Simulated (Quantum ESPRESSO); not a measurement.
## Collinear magnetic orders of Mn2Ga2S5 with Quantum ESPRESSO

Does Mn2Ga2S5 prefer parallel or opposed moments?

Main program and level: Quantum ESPRESSO 7.5; PBE with U = 4 eV on Mn d (ortho-atomic projectors); plane waves with GBRV 1.5 PBE potentials, no spin-orbit coupling.

## (1) Set-up

It takes space group P-3m1 (No. 164, trigonal). Conventional cell: a = 3.728 Å, b = 3.728 Å, c = 15.333 Å, α = 90.00°, β = 90.00°, γ = 120.00°. Nearest to Mn lie 6 S at 2.52 to 2.63 Å. Nearest to Ga lie 4 S at 2.23 to 2.38 Å. S has 6 Mn at 2.63 Å nearest. S has 1 Ga at 2.23 Å and 3 Mn at 2.52 Å nearest. S has 3 Ga at 2.38 Å nearest. Farther neighbours and most contacts between anions are not listed.

The cell comes from Materials Project 2023-11-01, a database of computed structures, and need not be the stable phase.

## (2) Run 1 (ferro ++)

The signs are those of the starting moments on the seeded atoms, the atoms that are given a moment.

Input file pw.in:

```
&CONTROL
  calculation = 'scf'
  prefix = 'pwscf'
  outdir = './tmp'
  pseudo_dir = './pseudo'
  disk_io = 'nowf'
  tprnfor = .true.
  tstress = .true.
/
&SYSTEM
  ibrav = 0
  celldm(1) = 8
  nat = 9
  ntyp = 3
  ecutwfc = 40
  ecutrho = 280
  nbnd = 67
  occupations = 'smearing'
  smearing = 'fd'
  degauss = 0.00146997
  nspin = 2
  starting_magnetization(1) = 0.3
  starting_magnetization(2) = 0
  starting_magnetization(3) = 0
/
&ELECTRONS
  conv_thr = 1.8d-08
  electron_maxstep = 150
  mixing_beta = 0.3
/
ATOMIC_SPECIES
Mn     54.9380 mn_pbe_v1.5.uspp.F.UPF
Ga     69.7230 ga_pbe_v1.4.uspp.F.UPF
S      32.0600 s_pbe_v1.4.uspp.F.UPF
CELL_PARAMETERS alat
   0.8806016239197    0.0000000000000    0.0000000000000
  -0.4403008119717    0.7626233769333    0.0000000000000
   0.0000000000000    0.0000000000000    3.6220040480000
ATOMIC_POSITIONS crystal
Mn      0.3333333300    0.6666666700    0.4018990000
Mn      0.6666666700    0.3333333300    0.5981010000
Ga      0.3333333300    0.6666666700    0.8286040000
Ga      0.6666666700    0.3333333300    0.1713960000
S       0.0000000000    0.0000000000    0.5000000000
S       0.3333333300    0.6666666700    0.6831100000
S       0.6666666700    0.3333333300    0.3168900000
S       0.3333333300    0.6666666700    0.1058920000
S       0.6666666700    0.3333333300    0.8941080000
K_POINTS automatic
8 8 2 0 0 0
HUBBARD {ortho-atomic}
U Mn-3d 4.0000
```

On the command line:

```bash
$ OMP_NUM_THREADS=1 mpirun -n 4 pw.x -nk 4 -in pw.in > pw.out
```

The log of the run:

```text
Program PWSCF v.7.5 starts

     Message from routine setup:
     using ibrav=0 with symmetry is DISCOURAGED, use correct ibrav instead

     K-points division:     npool     =       4
     Subspace diagonalization in iterative solution of the eigenvalue problem:

     G-vector sticks info
     --------------------
     sticks:   dense  smooth     PW     G-vecs:    dense   smooth      PW
     Sum         955     547    163                98717    42543    6969

     Using Slab Decomposition

     bravais-lattice index     =            0
     lattice parameter (alat)  =       8.0000  a.u.
     unit-cell volume          =    1245.3989 (a.u.)^3
     number of atoms/cell      =            9
     number of atomic types    =            3
     number of electrons       =        98.00
     number of Kohn-Sham states=           67
     kinetic-energy cutoff     =      40.0000  Ry
     charge density cutoff     =     280.0000  Ry
     scf convergence threshold =      1.8E-08
     mixing beta               =       0.3000
     number of iterations used =            8  plain     mixing
     Exchange-correlation=  SLA  PW   PBX  PBC
                           (   1   4   3   4   0   0   0)
     Hubbard projectors: ortho-atomic
     Hubbard parameters of DFT+U (Dudarev formulation) in eV:
     U(Mn-3d) =  4.0000

     Internal variables: lda_plus_u =T, lda_plus_u_kind = 0

     Internal variables: orbital_resolved =F, hub_pot_fix =F, apply_U = F

     celldm(1)=   8.000000  celldm(2)=   0.000000  celldm(3)=   0.000000
     celldm(4)=   0.000000  celldm(5)=   0.000000  celldm(6)=   0.000000

     crystal axes: (cart. coord. in units of alat)
               a(1) = (   0.880602   0.000000   0.000000 )
               a(2) = (  -0.440301   0.762623   0.000000 )
               a(3) = (   0.000000   0.000000   3.622004 )

     reciprocal axes: (cart. coord. in units 2 pi/alat)
               b(1) = (  1.135587  0.655632 -0.000000 )
               b(2) = (  0.000000  1.311263  0.000000 )
               b(3) = (  0.000000 -0.000000  0.276090 )

     PseudoPot. # 1 for Mn read from file:
     mn_pbe_v1.5.uspp.F.UPF
     Pseudo is Ultrasoft + core correction, Zval = 15.0
     Generated by new atomic code, or converted to UPF format
     Using radial grid of  859 points,  6 beta functions with:
                l(1) =   0
                l(2) =   0
                l(3) =   1
                l(4) =   1
                l(5) =   2
                l(6) =   2
     Q(r) pseudized with  8 coefficients,  rinner =    0.950   0.950   0.950
                                                       0.950   0.950

     PseudoPot. # 2 for Ga read from file:
     ga_pbe_v1.4.uspp.F.UPF
     Pseudo is Ultrasoft + core correction, Zval = 19.0
     Generated by new atomic code, or converted to UPF format
     Using radial grid of  871 points,  6 beta functions with:
                l(1) =   0
                l(2) =   0
                l(3) =   1
                l(4) =   1
                l(5) =   2
                l(6) =   2
     Q(r) pseudized with  8 coefficients,  rinner =    1.250   1.250   1.250
                                                       1.250   1.250

     PseudoPot. # 3 for S  read from file:
     s_pbe_v1.4.uspp.F.UPF
     Pseudo is Ultrasoft + core correction, Zval =  6.0
     Generated by new atomic code, or converted to UPF format
     Using radial grid of  907 points,  6 beta functions with:
                l(1) =   0
                l(2) =   0
                l(3) =   1
                l(4) =   1
                l(5) =   2
                l(6) =   2
     Q(r) pseudized with  8 coefficients,  rinner =    1.300   1.300   1.300
                                                       1.300   1.300

     atomic species   valence    mass     pseudopotential
     Mn               15.00    54.93800     Mn( 1.00)
     Ga               19.00    69.72300     Ga( 1.00)
     S                 6.00    32.06000     S ( 1.00)

     Starting magnetic structure
     atomic species   magnetization
     Mn              0.300
     Ga              0.000
     S               0.000

     12 Sym. Ops., with inversion, found

   Cartesian axes

     site n.     atom                  positions (alat units)
         1        Mn     tau(   1) = (  -0.0000000   0.5084156   1.4556798  )
         2        Mn     tau(   2) = (   0.4403008   0.2542078   2.1663242  )
         3        Ga     tau(   3) = (  -0.0000000   0.5084156   3.0012070  )
         4        Ga     tau(   4) = (   0.4403008   0.2542078   0.6207970  )
         5        S      tau(   5) = (   0.0000000   0.0000000   1.8110020  )
         6        S      tau(   6) = (  -0.0000000   0.5084156   2.4742272  )
         7        S      tau(   7) = (   0.4403008   0.2542078   1.1477769  )
         8        S      tau(   8) = (  -0.0000000   0.5084156   0.3835413  )
         9        S      tau(   9) = (   0.4403008   0.2542078   3.2384628  )

     number of k points=    20  Fermi-Dirac smearing, width (Ry)=  0.0015
                       cart. coord. in units 2pi/alat
        k(    1) = (   0.0000000   0.0000000   0.0000000), wk =   0.0078125
        k(    2) = (   0.0000000   0.0000000  -0.1380451), wk =   0.0078125
        k(    3) = (   0.0000000   0.1639079   0.0000000), wk =   0.0468750
        k(    4) = (   0.0000000   0.1639079  -0.1380451), wk =   0.0468750
        k(    5) = (   0.0000000   0.3278158   0.0000000), wk =   0.0468750
        [... 15 further k-points ...]

     Dense  grid:    98717 G-vectors     FFT dimensions: (  40,  40, 160)

     Smooth grid:    42543 G-vectors     FFT dimensions: (  30,  30, 120)

     Check: negative core charge=   -0.000018
     Generating pointlists ...
     new r_m :   0.2452 (alat units)  1.9615 (a.u.) for type    1
     new r_m :   0.2174 (alat units)  1.7390 (a.u.) for type    2
     new r_m :   0.2174 (alat units)  1.7390 (a.u.) for type    3

     Initial potential from superposition of free atoms

     starting charge      94.9996, renormalised to      98.0000

     STARTING HUBBARD OCCUPATIONS:

     =================== HUBBARD OCCUPATIONS ===================
     ------------------------ ATOM    1 ------------------------
     Tr[ns(  1)] (up, down, total) =   5.00000  0.00000  5.00000
     Atomic magnetic moment for atom   1 =   5.00000
     [... lines left out ...]
     ------------------------ ATOM    2 ------------------------
     Tr[ns(  2)] (up, down, total) =   5.00000  0.00000  5.00000
     Atomic magnetic moment for atom   2 =   5.00000
     [... lines left out ...]
     Number of occupied Hubbard levels =   10.0000

     Atomic wfc used for Hubbard projectors are orthogonalized

     Starting wfcs are   70 randomized atomic wfcs

     Self-consistent Calculation

     iteration #  1     ecut=    40.00 Ry     beta= 0.30
     Davidson diagonalization with overlap
     ethr =  1.00E-02,  avg # of iterations =  7.0

     =================== HUBBARD OCCUPATIONS ===================
     ------------------------ ATOM    1 ------------------------
     Tr[ns(  1)] (up, down, total) =   1.92184  0.13009  2.05193
     Atomic magnetic moment for atom   1 =   1.79175
     [... lines left out ...]
     ------------------------ ATOM    2 ------------------------
     Tr[ns(  2)] (up, down, total) =   1.92184  0.13009  2.05193
     Atomic magnetic moment for atom   2 =   1.79175
     [... lines left out ...]
     Number of occupied Hubbard levels =    4.1039

     total energy              =   -1345.06616953 Ry
     estimated scf accuracy    <      65.65116753 Ry

     total magnetization       =     3.11 Bohr mag/cell
     absolute magnetization    =     4.32 Bohr mag/cell

     iteration #  2     ecut=    40.00 Ry     beta= 0.30
     Davidson diagonalization with overlap
     ethr =  1.00E-02,  avg # of iterations =  9.2

     total energy              =   -1320.80325698 Ry
     estimated scf accuracy    <    1792.82004435 Ry

     total magnetization       =     1.33 Bohr mag/cell
     absolute magnetization    =     1.38 Bohr mag/cell

     iteration #  3     ecut=    40.00 Ry     beta= 0.30
     Davidson diagonalization with overlap
     ethr =  1.00E-02,  avg # of iterations =  6.4

     total energy              =   -1367.56359085 Ry
     estimated scf accuracy    <     117.06471995 Ry

     total magnetization       =     0.92 Bohr mag/cell
     absolute magnetization    =     1.02 Bohr mag/cell

     [... further iterations left out ...]

     iteration # 12     ecut=    40.00 Ry     beta= 0.30
     Davidson diagonalization with overlap
     ethr =  4.64E-08,  avg # of iterations =  2.5

     total energy              =   -1373.88135318 Ry
     estimated scf accuracy    <       0.00000847 Ry

     total magnetization       =    10.00 Bohr mag/cell
     absolute magnetization    =    10.02 Bohr mag/cell

     iteration # 13     ecut=    40.00 Ry     beta= 0.30
     Davidson diagonalization with overlap
     ethr =  8.65E-09,  avg # of iterations =  3.5

     total energy              =   -1373.88135580 Ry
     estimated scf accuracy    <       0.00000102 Ry

     total magnetization       =    10.00 Bohr mag/cell
     absolute magnetization    =    10.02 Bohr mag/cell

     iteration # 14     ecut=    40.00 Ry     beta= 0.30
     Davidson diagonalization with overlap
     ethr =  1.04E-09,  avg # of iterations =  3.7

     total energy              =   -1373.88135610 Ry
     estimated scf accuracy    <       0.00000033 Ry

     total magnetization       =    10.00 Bohr mag/cell
     absolute magnetization    =    10.02 Bohr mag/cell

     iteration # 15     ecut=    40.00 Ry     beta= 0.30
     Davidson diagonalization with overlap
     ethr =  3.36E-10,  avg # of iterations =  2.2

     Magnetic moment per site  (integrated on atomic sphere of radius R)
     atom   1 (R=0.245)  charge= 13.0305  magn=  4.4116
     atom   2 (R=0.245)  charge= 13.0305  magn=  4.4116
     atom   3 (R=0.217)  charge= 16.5623  magn=  0.0129
     atom   4 (R=0.217)  charge= 16.5623  magn=  0.0129
     atom   5 (R=0.217)  charge=  3.6417  magn=  0.0738
     atom   6 (R=0.217)  charge=  3.6528  magn=  0.0417
     atom   7 (R=0.217)  charge=  3.6528  magn=  0.0417
     atom   8 (R=0.217)  charge=  3.5839  magn=  0.0171
     atom   9 (R=0.217)  charge=  3.5839  magn=  0.0171

     End of self-consistent calculation

     =================== HUBBARD OCCUPATIONS ===================
     ------------------------ ATOM    1 ------------------------
     Tr[ns(  1)] (up, down, total) =   4.96247  0.28803  5.25051
     Atomic magnetic moment for atom   1 =   4.67444
     [... lines left out ...]
     ------------------------ ATOM    2 ------------------------
     Tr[ns(  2)] (up, down, total) =   4.96247  0.28803  5.25051
     Atomic magnetic moment for atom   2 =   4.67444
     [... lines left out ...]
     Number of occupied Hubbard levels =   10.5010

     [... lines left out ...]
     the Fermi energy is     8.0055 ev

!    total energy              =   -1373.88135619 Ry
     estimated scf accuracy    <          4.8E-09 Ry
     smearing contrib. (-TS)   =      -0.00002277 Ry
     internal energy E=F+TS    =   -1373.88133342 Ry

     The total energy is F=E-TS. E is the sum of the following terms:
     one-electron contribution =   -1194.11038544 Ry
     hartree contribution      =     629.00599377 Ry
     xc contribution           =    -192.97114211 Ry
     ewald contribution        =    -615.89351642 Ry
     Hubbard energy            =       0.08771677 Ry

     total magnetization       =    10.00 Bohr mag/cell
     absolute magnetization    =    10.02 Bohr mag/cell

     convergence has been achieved in  15 iterations

     Forces acting on atoms (cartesian axes, Ry/au):

     atom    1 type  1   force =     0.00000000    0.00000000    0.00236868
     atom    2 type  1   force =     0.00000000   -0.00000000   -0.00236868
     atom    3 type  2   force =    -0.00000000    0.00000000   -0.00950329
     atom    4 type  2   force =     0.00000000    0.00000000    0.00950329
     atom    5 type  3   force =    -0.00000000    0.00000000    0.00000000
     atom    6 type  3   force =    -0.00000000   -0.00000000    0.02387222
     atom    7 type  3   force =    -0.00000000   -0.00000000   -0.02387222
     atom    8 type  3   force =     0.00000000    0.00000000    0.00079043
     atom    9 type  3   force =     0.00000000    0.00000000   -0.00079043

     Total force =     0.036508     Total SCF correction =     0.000150

     Computing stress (Cartesian axis) and pressure

          total   stress  (Ry/bohr**3)                   (kbar)     P=       18.62
   0.00013948   0.00000000   0.00000000           20.52        0.00        0.00
   0.00000000   0.00013948   0.00000000            0.00       20.52        0.00
  -0.00000000  -0.00000000   0.00010074           -0.00       -0.00       14.82

=------------------------------------------------------------------------------=
   JOB DONE.
=------------------------------------------------------------------------------=
```

It took 5.3 min on 4 MPI ranks of Arm Neoverse N1, shared host; peak memory 1.1 GiB.

Spin moment in the atom's sphere by atom:

```tsv
atom	spin moment in the atom's sphere (μB)
Mn1	4.41
Mn2	4.41
Ga3	0.01
Ga4	0.01
S5	0.07
S6	0.04
S7	0.04
S8	0.02
S9	0.02
```

Read from the output:

* smearing term TS: 3.10e-4 eV
* pressure: 1.862 GPa
* magnetization: 9.998 μB
* absolute magnetization: 10.02 μB
* final state: ferromagnetic

Spin density in the ac plane at fractional y = 0.333, with atoms of Mn and Ga and S within 0.2 Å of it.

Ten even steps from '0' (0.0 e/Å³) to '9' (6.3 e/Å³), each cell a mean:
```
00000000000000
00000000000000
00000000000000
00000000000000
00000000000000
00000000000000
00000000000000
00000000000000
00000000121000
00000002698300
00000000121000
00000000000000
00000000000000
00000000000000
00000000000000
00000000000000
00000000000000
00000000000000
00000000000000
00000000000000
00000000000000
00000000000000
00000000000000
00000000000000
```
Columns run along a (3.7 Å), rows up along c (15.3 Å). Atoms in or near the plane, at fractional coordinates: Mn at (0.67, 0.60), Ga at (0.67, 0.17), S at (0.67, 0.32), S at (0.67, 0.89).

Valence density in the ac plane at fractional y = 0.333, with atoms of Mn and Ga and S within 0.2 Å of it. It is the smooth field of the valence electrons, not physical close to the nuclei.

Ten steps, logarithmic in the rise over the least value, from '_' (0 e/Å³) to '@' (47 e/Å³), each cell a mean:
```
__________________..________
____________..::::::::::....
__________....::::::::::::..
__________......::::::::....
____________________________
____________________________
____________________________
__........__________________
____________..::==++==--..__
____________..++######**::..
______________::==++==--..__
__......____________________
__......____________________
____________________________
________________......______
__________....::::::::::::..
__________....::::::::::::..
____________....::::::....__
______________..::----....__
____________..==%%@@@@**::..
__________....--++##**==....
__......____________________
____________________________
____________________________
```
Columns run along a (3.7 Å), rows up along c (15.3 Å). Atoms in or near the plane, at fractional coordinates: Mn at (0.67, 0.60), Ga at (0.67, 0.17), S at (0.67, 0.32), S at (0.67, 0.89).

(Part 1 of 3 ends here.)

[Logs and program files are shortened in this print: banners, set-up blocks, solver, clock and traceback lines can be left out without a mark of their own.]

[Logs are printed without paths, hosts, clocks, repeated set-up lines and the standing remarks that a program may print on its own settings, such as how far it seeks lower states.]

[Hosts, paths, dates, database ids (printed as entryN), source tags and the programs' standing remarks are cut or masked in the printed files.]

[Where a cell is said to come from a database of computed structures, the database is the Materials Project.]
